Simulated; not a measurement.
# Quasi-harmonic thermodynamics of TePb (Fm-3m), part 2 of 4

Wanted: α(T), C_P(T) and B(T) of TePb in the quasi-harmonic approximation.

DFT LDA, scalar-relativistic, plane waves, PAW (the session's first sound run).

So far. Step 2 (Probe on a coarse mesh): The start is under -1.7 GPa at this level and looks like an insulator or semiconductor on this mesh.

### Step 4. A second relaxation

The relaxation is run once more from where the first one ended, as the script does after a large change of volume or of the gap, with mesh and occupations reviewed.

The input, input.yaml:

```yaml
crystal:
  lattice:
    - [0.0, 3.1912201824, 3.1912201824]
    - [3.1912201824, 0.0, 3.1912201824]
    - [3.1912201824, 3.1912201824, 0.0]
  atoms:
    - { symbol: Te, position: [0.5, 0.5, 0.5] }
    - { symbol: Pb, position: [0.0, 0.0, 0.0] }
kpoints:
  mp_grid: { grid: [10, 10, 10] }
hamiltonian:
  xc: lda
scf:
  occupations: { method: gaussian, width: 0.02 }
  lower_state_search: "off"
output:
  forces: true
  stress: true
  eigenvalues: true
  write_density: true
  write_potential: true
  elf: true
  volumetric_format: npy
relax:
  adjacent_minimum: "off"
  f_tol: 0.005
  max_steps: 80
  cell: { stress_tol: 0.05 }
```

Launch:

```
$ dft run input.yaml --threads 8 --pin off --max-ram 16384MiB --backend cpu --events-out ev --progress --plain --runs-dir out
```

Numbers of over 12 decimals in the logs are rounded to 6 here.

What it wrote:

```text
[...]
Crystal: 2 atoms, lattice volume = 64.998 Å³
Basis set: ecut = 420 eV, 1243 PW (Γ)
Bands: 19, of which v1, the nominal top of the filled ones, is band 15 counted from 1 (14 counted from 0)
Symmetry: 48 space group operations
[...]
k-points: 47 of 1000
[...]
SCF iter   1: F=—  HF=-18430.273861 eV  |F-HF|=—  |Δ(HF+E_count)|=         —  Δρ=4.38e-3  dr2=6.66e-3  ethr=1.77e-3  ⟨swp⟩=6.7  Hψ=4737  notcnv=0
[...]
SCF iter   6: F=-18430.269301 eV  HF=-18430.269301 eV  |F-HF|=1.27e-9  |Δ(HF+E_count)|=   3.25e-7  Δρ=5.68e-6  dr2=1.52e-8  ethr=3.33e-10  ⟨swp⟩=10.8  Hψ=7126  notcnv=0
SCF 1 converged in 6 iterations: F = -18430.269301 eV  dr2 = 1.52e-8
[...]
relax step   1: F+E_penalty+E_count = -18430.26930078 eV  Δ(F+E_penalty+E_count) = +0.000e0 eV  max|allowed force component| = 2.242e-29 eV/Å  Δτ_max = 0.0000 Å  P = -0.059 GPa  Ω = 64.998 Å³  (6 SCF iters, dr2 threshold 1.00e-7 eV, accepted)
Crystal: 2 atoms, lattice volume = 64.885 Å³
[...]
SCF iter   6: F=-18430.269332 eV  HF=-18430.269332 eV  |F-HF|=0.00e0  |Δ(HF+E_count)|=    0.00e0  Δρ=1.34e-8  dr2=8.72e-14  ethr=1.00e-12  ⟨swp⟩=4.8  Hψ=3942  notcnv=0
SCF 2 converged in 6 iterations: F = -18430.269332 eV  dr2 = 8.72e-14
relax step   2: F+E_penalty+E_count = -18430.26933183 eV  Δ(F+E_penalty+E_count) = -3.105e-5 eV  max|allowed force component| = 1.525e-29 eV/Å  Δτ_max = 0.0000 Å  P = +0.026 GPa  Ω = 64.885 Å³  energy of the carried Pulay correction = +1.925e-5 eV  (6 SCF iters, accepted)
[...]
SCF iter   1: F=—  HF=-18430.269310 eV  |F-HF|=—  |Δ(HF+E_count)|=         —  Δρ=2.18e-6  dr2=5.91e-10  ethr=2.41e-7  ⟨swp⟩=3.6  Hψ=7197  notcnv=0
eigensolver tolerance schedule: the retry pair's looser diagonalisation over-reported the residual by 122167.00 of it (diagonalisation noise at an unbounded share of the residual, at the tolerance the schedule requests for it); recorded, not acted on — ethr = c·dr2/N_el stays at c = 1.0e-1
SCF iter   2: F=—  HF=-18430.269311 eV  |F-HF|=—  |Δ(HF+E_count)|=   1.32e-6  Δρ=1.29e-6  dr2=2.80e-10  ethr=1.97e-12  ⟨swp⟩=4.3  Hψ=2568  notcnv=0
[...]
SCF iter   8: F=-18430.269311 eV  HF=-18430.269311 eV  |F-HF|=3.64e-12  |Δ(HF+E_count)|=    0.00e0  Δρ=4.66e-10  dr2=1.07e-16  ethr=1.00e-12  ⟨swp⟩=3.0  Hψ=2605  notcnv=0
SCF 3 converged in 8 iterations: F = -18430.269311 eV  dr2 = 1.07e-16
relax step   3: F+E_penalty+E_count = -18430.26931128 eV  Δ(F+E_penalty+E_count) = +2.055e-5 eV  max|allowed force component| = 1.571e-29 eV/Å  Δτ_max = 0.0000 Å  P = +0.026 GPa  Ω = 64.885 Å³  stress off target by 2.59e-2 GPa  SCF on the basis re-selected at this cell (its energy is not comparable with the rows above)  (8 SCF iters)
[...]
SCF converged after 8 iterations
Free energy (F): -18430.269311 eV
[...]
Internal energy: -18430.269311 eV  (E = F + TS)
E sigma→0 (E₀):  -18430.269311 eV
Fermi energy:    9.267859 eV
[...]
--- Stress (GPa, compression-positive) ---
        0.025857      -0.000000      -0.000000
       -0.000000       0.025857      -0.000000
       -0.000000      -0.000000       0.025857
  P = ⅓ Tr σ = 0.0259 GPa (0.259 kbar)
--- Band table (eV; the first three rows and the last of 47) ---
  k-point 0: bands = [... 11 lower, 3.3496, 7.5055, 7.5055, 7.5055, 13.0265, 13.0265, 13.0265, 14.7512]
  k-point 1: bands = [... 11 lower, 3.0311, 7.5330, 7.5330, 7.6919, 12.4632, 12.6060, 12.6060, 14.5663]
  k-point 2: bands = [... 11 lower, 2.2657, 7.6184, 7.6184, 8.0760, 11.4803, 11.7739, 11.7739, 14.6193]
  k-point 46: bands = [... 11 lower, 0.8385, 4.6749, 5.2043, 8.1324, 11.0814, 13.5924, 14.7176, 15.3545]
--- Relaxed structure (2 steps of the walk, 2 accepted, 1 SCFs on fresh bases) ---
[...]
cell:  # Å, volume = 64.8846 Å³
    - [0.0, 3.189363, 3.189363]
    - [3.189363, 0, 3.189363]
    - [3.189363, 3.189363, 0]
  atoms:
    - { symbol: Te, position: [0.5, 0.5, 0.5] }
    - { symbol: Pb, position: [0, 0, 0] }
```

Wall time 2.2 s (8 threads of Arm Neoverse V1, shared host); peak memory 0.45 GiB.

Little changed from the start: no atom moved by 0.005 Å and no cell edge by 0.1 %.

Numbers from this step:

```yaml
pressure: 0.02586 GPa
gap_on_the_k_mesh: 0.5684 eV
volume_per_atom: 32.44 Å³/atom
```

Valence density in the ac plane of the conventional cell at fractional y = 0.000, with atoms of Te and Pb within 0.2 Å of it. It is the smooth field of the valence electrons, not physical close to the nuclei.

Ten steps, logarithmic in the rise over the least value, from '_' (0 e/Å³) to '@' (15 e/Å³), each cell a mean:
```
%%##==::....--**@@@@##==::....--**%%
**++--......::==****++--......::==**
----..______..::------::..____..::--
....__________....::....________....
....__________........__________....
::::..________..::::::..______....::
++--::..____..--==++==::..__..::--==
%%**--::....--++####**==::....--++##
@@%%++::....--**%%%%##++::..::--**@@
@@##==::....--**%%%%##==::....--**@@
**++--......::==****++--......::==**
----::..____..::------..______..::--
::....________........__________....
....__________........__________....
::::..______....::::::..________..::
++==::..__..::--==++--::..____..--==
##**==::....--++##%%**--::....--++##
%%##++::..::--**@@@@%%++::....--**%%
```
Columns run along a (6.4 Å), rows up along c (6.4 Å), edges of the conventional cell, whose origin can differ from the input's. Atoms in or near the plane, at fractional coordinates: Te at (0.50, 0.00), Te at (0.00, 0.50), Pb at (0.00, 0.00), Pb at (0.50, 0.50).

ELF in the ac plane of the conventional cell at fractional y = 0.000, with atoms of Te and Pb within 0.2 Å of it. It is the smooth field of the valence electrons, not physical close to the nuclei.

Ten even steps from '_' (0.01) to '@' (0.62), each cell a mean:
```
__::**++++@@%%++..__::##@@##==**==..
==++**====%%@@##++==**%%@@**--++**==
**++==--::**@@@@%%%%@@@@%%==::==++**
====--....--**%%@@@@%%##==....::--==
##**++::....::==++++==--::....==**##
@@@@@@**::..--==++++==--::::==%%@@@@
##%%@@@@++--==********++----##@@%%##
::==%%@@**==++++::..==**====%%@@**::
__::##@@##==**==____..**++++@@%%==__
__::##@@##==**==..__::**++++@@%%++..
==**%%@@**--++**====++**====%%@@##++
%%@@@@%%==::==++****++==--::**@@@@%%
@@%%##==....::--======--....--**%%@@
++==--::....==**####**++::....::==++
++==--::::==%%@@@@@@@@@@**::..--==++
****++----##@@%%####%%@@@@++--==****
..==**====%%@@**::::==%%@@**==++++::
__..**++++@@%%==____::##@@##==**==__
```
Columns run along a (6.4 Å), rows up along c (6.4 Å), edges of the conventional cell, whose origin can differ from the input's. Atoms in or near the plane, at fractional coordinates: Te at (0.50, 0.00), Te at (0.00, 0.50), Pb at (0.00, 0.00), Pb at (0.50, 0.50).

Electrostatic potential energy in the ac plane of the conventional cell at fractional y = 0.000, with atoms of Te and Pb within 0.2 Å of it. With pseudopotentials it is smooth inside the atoms' cores, unlike the true potential.

Ten even steps from '_' (-32 eV) to '@' (34 eV), each cell a mean:
```
..__..++**++==++@@@@##--++**++--__..
____--++****++--++**====++****==..__
::==++********++==--==++********==--
++**************++++**************++
************************************
++++**********++++==++**********++++
----==******++--..__::==******++==--
%%++--++****==________::++****====##
@@%%--++**++::__..::____==**++--**@@
@@##--++**++--__....__..++**++==++@@
**====++****==..______--++****++--++
--==++********==--::==++********++==
++**************++++**************++
************************************
==++**********++++++++**********++++
__::==******++==------==******++--..
____::++****====##%%++--++****==____
::____==**++--**@@@@%%--++**++::__..
```
Columns run along a (6.4 Å; values clipped at the 3rd and 97th percentile), rows up along c (6.4 Å), edges of the conventional cell, whose origin can differ from the input's. Atoms in or near the plane, at fractional coordinates: Te at (0.50, 0.00), Te at (0.00, 0.50), Pb at (0.00, 0.00), Pb at (0.50, 0.50).

### Step 5. Relaxing to small residual forces and stress

The thresholds are tightened for a last relaxation ahead of the phonons, and where mesh or smearing change with them the cell follows.

input.yaml, the sections that differ from step 4:

```yaml
crystal:
  lattice:
    - [0.0, 3.1893632209, 3.1893632209]
    - [3.1893632209, 0.0, 3.1893632209]
    - [3.1893632209, 3.1893632209, 0.0]
  atoms:
    - { symbol: Te, position: [0.5, 0.5, 0.5] }
    - { symbol: Pb, position: [0.0, 0.0, 0.0] }
kpoints:
  mp_grid: { grid: [12, 12, 12] }
scf:
  occupations: { method: fixed }
  lower_state_search: "off"
relax:
  adjacent_minimum: "off"
  f_tol: 0.001
  max_steps: 60
  cell: { stress_tol: 0.01 }
# hamiltonian, output: as in step 4
```

What it wrote:

```text
[...]
Crystal: 2 atoms, lattice volume = 64.885 Å³
Basis set: ecut = 420 eV, 1243 PW (Γ)
Bands: 19, of which v1, the nominal top of the filled ones, is band 15 counted from 1 (14 counted from 0)
Symmetry: 48 space group operations
[...]
k-points: 72 of 1728
[...]
SCF iter   1: F=—  HF=-18430.273891 eV  |F-HF|=—  |Δ(HF+E_count)|=         —  Δρ=4.38e-3  dr2=6.65e-3  ethr=1.77e-3  ⟨swp⟩=5.0  Hψ=5802  notcnv=0  defer=120
[...]
SCF iter   6: F=-18430.269301 eV  HF=-18430.269301 eV  |F-HF|=1.08e-9  |Δ(HF+E_count)|=   1.89e-7  Δρ=5.41e-6  dr2=1.30e-8  ethr=3.33e-10  ⟨swp⟩=11.9  Hψ=12027  notcnv=0
SCF 1 converged in 6 iterations: F = -18430.269301 eV  dr2 = 1.30e-8
[...]
relax step   1: F+E_penalty+E_count = -18430.26930083 eV  Δ(F+E_penalty+E_count) = +0.000e0 eV  max|allowed force component| = 2.340e-29 eV/Å  Δτ_max = 0.0000 Å  P = +0.024 GPa  Ω = 64.885 Å³  (6 SCF iters, dr2 threshold 1.00e-7 eV, accepted)
Crystal: 2 atoms, lattice volume = 64.931 Å³
[...]
SCF iter   3: F=-18430.269295 eV  HF=-18430.269295 eV  |F-HF|=2.11e-10  |Δ(HF+E_count)|=   3.29e-9  Δρ=7.01e-7  dr2=3.41e-10  ethr=4.93e-12  ⟨swp⟩=9.0  Hψ=10618  notcnv=0
SCF 2 converged in 3 iterations: F = -18430.269295 eV  dr2 = 3.41e-10
relax step   2: F+E_penalty+E_count = -18430.26929491 eV  Δ(F+E_penalty+E_count) = +5.921e-6 eV  max|allowed force component| = 1.190e-29 eV/Å  Δτ_max = 0.0000 Å  P = -0.011 GPa  Ω = 64.931 Å³  energy of the carried Pulay correction = -7.899e-6 eV  (3 SCF iters, dr2 threshold 1.48e-9 eV, accepted)
Crystal: 2 atoms, lattice volume = 64.917 Å³
[...]
SCF iter   3: F=-18430.269298 eV  HF=-18430.269298 eV  |F-HF|=2.11e-10  |Δ(HF+E_count)|=  3.78e-10  Δρ=4.38e-7  dr2=2.40e-10  ethr=1.00e-12  ⟨swp⟩=7.7  Hψ=9781  notcnv=0
SCF 3 converged in 3 iterations: F = -18430.269298 eV  dr2 = 2.40e-10
relax step   3: F+E_penalty+E_count = -18430.26929780 eV  Δ(F+E_penalty+E_count) = -2.892e-6 eV  max|allowed force component| = 5.969e-29 eV/Å  Δτ_max = 0.0000 Å  P = -0.000 GPa  Ω = 64.917 Å³  energy of the carried Pulay correction = -5.482e-6 eV  (3 SCF iters, dr2 threshold 2.87e-10 eV, accepted)
[...]
SCF iter   5: F=-18430.269304 eV  HF=-18430.269304 eV  |F-HF|=3.64e-12  |Δ(HF+E_count)|=  3.64e-12  Δρ=3.19e-8  dr2=2.70e-13  ethr=1.00e-12  ⟨swp⟩=8.0  Hψ=9150  notcnv=0
SCF 4 converged in 5 iterations: F = -18430.269304 eV  dr2 = 2.70e-13
relax step   4: F+E_penalty+E_count = -18430.26930408 eV  Δ(F+E_penalty+E_count) = -6.274e-6 eV  max|allowed force component| = 5.732e-29 eV/Å  Δτ_max = 0.0000 Å  P = +0.000 GPa  Ω = 64.917 Å³  stress off target by 4.38e-5 GPa  SCF on the basis re-selected at this cell (its energy is not comparable with the rows above)  (5 SCF iters)
basis re-selected at this cell: Δ(F+E_penalty+E_count) = -6.274e-6 eV, ΔP = +0.000 GPa vs the last step (what re-selecting the basis moved, of the pressure what is left beyond the Pulay correction that the steps carried, after the strain that the cell walked since its last selection, with what the two solves' SCF thresholds leave and, on support functions, any second-order correction that the steps lacked; it is no m [...]
SCF converged after 5 iterations
Free energy (F): -18430.269304 eV
[...]
Internal energy: -18430.269304 eV  (E = F + TS)
E sigma→0 (E₀):  -18430.269304 eV
Fermi energy:    8.975291 eV
[...]
--- Stress (GPa, compression-positive) ---
        0.000044      -0.000000      -0.000000
       -0.000000       0.000044       0.000000
       -0.000000      -0.000000       0.000044
  P = ⅓ Tr σ = 0.0000 GPa (0.000 kbar)
--- Band table (eV; the first three rows and the last of 72) ---
  k-point 0: bands = [... 11 lower, 3.3401, 7.4993, 7.4993, 7.4993, 13.0178, 13.0178, 13.0178, 14.7441]
  k-point 1: bands = [... 11 lower, 3.1149, 7.5183, 7.5183, 7.6327, 12.6034, 12.7135, 12.7135, 14.5920]
  k-point 2: bands = [... 11 lower, 2.5425, 7.5770, 7.5770, 7.9357, 11.8011, 12.0550, 12.0550, 14.5384]
  k-point 71: bands = [... 11 lower, 0.7669, 4.9224, 4.9224, 8.5807, 10.5352, 14.1715, 14.1715, 15.8714]
--- Relaxed structure (3 steps of the walk, 3 accepted, 1 SCFs on fresh bases) ---
[...]
cell:  # Å, volume = 64.9170 Å³
    - [0, 3.189892, 3.189892]
    - [3.189892, 0, 3.189892]
    - [3.189892, 3.189892, 0]
  atoms:
    - { symbol: Te, position: [0.500000, 0.500000, 0.500000] }
    - { symbol: Pb, position: [0, 0, 0] }
```

It took 3.4 s on 8 threads; peak memory 0.47 GiB; 23 s of CPU time.

Little changed from the start: no atom moved by 0.005 Å and no cell edge by 0.1 %.

This step gave:

| Property | Result |
| --- | --- |
| pressure | 4.38e-5 GPa |
| gap on the k-mesh | 0.5695 eV |
| volume per atom | 32.46 Å³/atom |

ELF in the ac plane of the conventional cell at fractional y = 0.000, with atoms of Te and Pb within 0.2 Å of it. It is the smooth field of the valence electrons, not physical close to the nuclei.

Ten even steps from '_' (0.01) to '@' (0.62), each cell a mean:
```
__::**++++@@%%++..__::##@@##==**==..
==++**====%%@@##++==**%%@@**--++**==
**++==--::**@@@@%%%%@@@@%%==::==++**
====--....--**%%@@@@%%##==....::--==
##**++::....::==++++==--::....==**##
@@@@@@**::..--==++++==--::::==%%@@@@
##%%@@@@++--==********++----##@@%%##
::==%%@@**==++++::..==**====%%@@**::
__::##@@##==**==____..**++++@@%%==__
__::##@@##==**==..__::**++++@@%%++..
==**%%@@**--++**====++**====%%@@##++
%%@@@@%%==::==++****++==--::**@@@@%%
@@%%##==....::--======--....--**%%@@
++==--::....==**####**++::....::==++
++==--::::==%%@@@@@@@@@@**::..--==++
****++----##@@%%####%%@@@@++--==****
..==**====%%@@**::::==%%@@**==++++::
__..**++++@@%%==____::##@@##==**==__
```
Columns run along a (6.4 Å), rows up along c (6.4 Å), edges of the conventional cell, whose origin can differ from the input's. Atoms in or near the plane, at fractional coordinates: Te at (0.50, 0.00), Te at (0.00, 0.50), Pb at (0.00, 0.00), Pb at (0.50, 0.50).

Valence density in the ac plane of the conventional cell at fractional y = 0.000, with atoms of Te and Pb within 0.2 Å of it. It is the smooth field of the valence electrons, not physical close to the nuclei.

Ten steps, logarithmic in the rise over the least value, from '0' (0 e/Å³) to '9' (15 e/Å³), each cell a mean:
```
874211369974211368
653111246653111246
331000123332100123
110000011211000011
110000011110000011
221000012221000112
532100134542101234
863211357764211357
985211368875212369
974211368874211369
653111246653111246
332100123331000123
211000011110000011
110000011110000011
221000112221000012
542101234532100134
764211357863211357
875212369985211368
```
Columns run along a (6.4 Å), rows up along c (6.4 Å), edges of the conventional cell, whose origin can differ from the input's. Atoms in or near the plane, at fractional coordinates: Te at (0.50, 0.00), Te at (0.00, 0.50), Pb at (0.00, 0.00), Pb at (0.50, 0.50).

Electrostatic potential energy in the ac plane of the conventional cell at fractional y = 0.000, with atoms of Te and Pb within 0.2 Å of it. With pseudopotentials it is smooth inside the atoms' cores, unlike the true potential.

Ten even steps from '0' (-32 eV) to '9' (34 eV), each cell a mean:
```
101565459973565301
003566535644566410
245666654345666643
566666665566666665
666666666666666666
556666655456666655
334666531024666543
853566400002566447
983565201200465369
973565301101565459
644566410003566535
345666643245666654
566666665566666665
666666666666666666
456666655556666655
024666543334666531
002566447853566400
200465369983565201
```
Columns run along a (6.4 Å; values clipped at the 3rd and 97th percentile), rows up along c (6.4 Å), edges of the conventional cell, whose origin can differ from the input's. Atoms in or near the plane, at fractional coordinates: Te at (0.50, 0.00), Te at (0.00, 0.50), Pb at (0.00, 0.00), Pb at (0.50, 0.50).

The residual pressure is 4.4e-5 GPa, small enough for phonons.

(Continued in part 3 of 4.)

[Logs are printed without paths, hosts, clocks, repeated set-up lines and the standing remarks that a program may print on its own settings, such as how far it seeks lower states.]

[Hosts, paths, dates, database ids (printed as entryN), source tags and the programs' standing remarks are cut or masked in the printed files.]

[A step with changed settings may run another functional than the one named; its input shows which.]
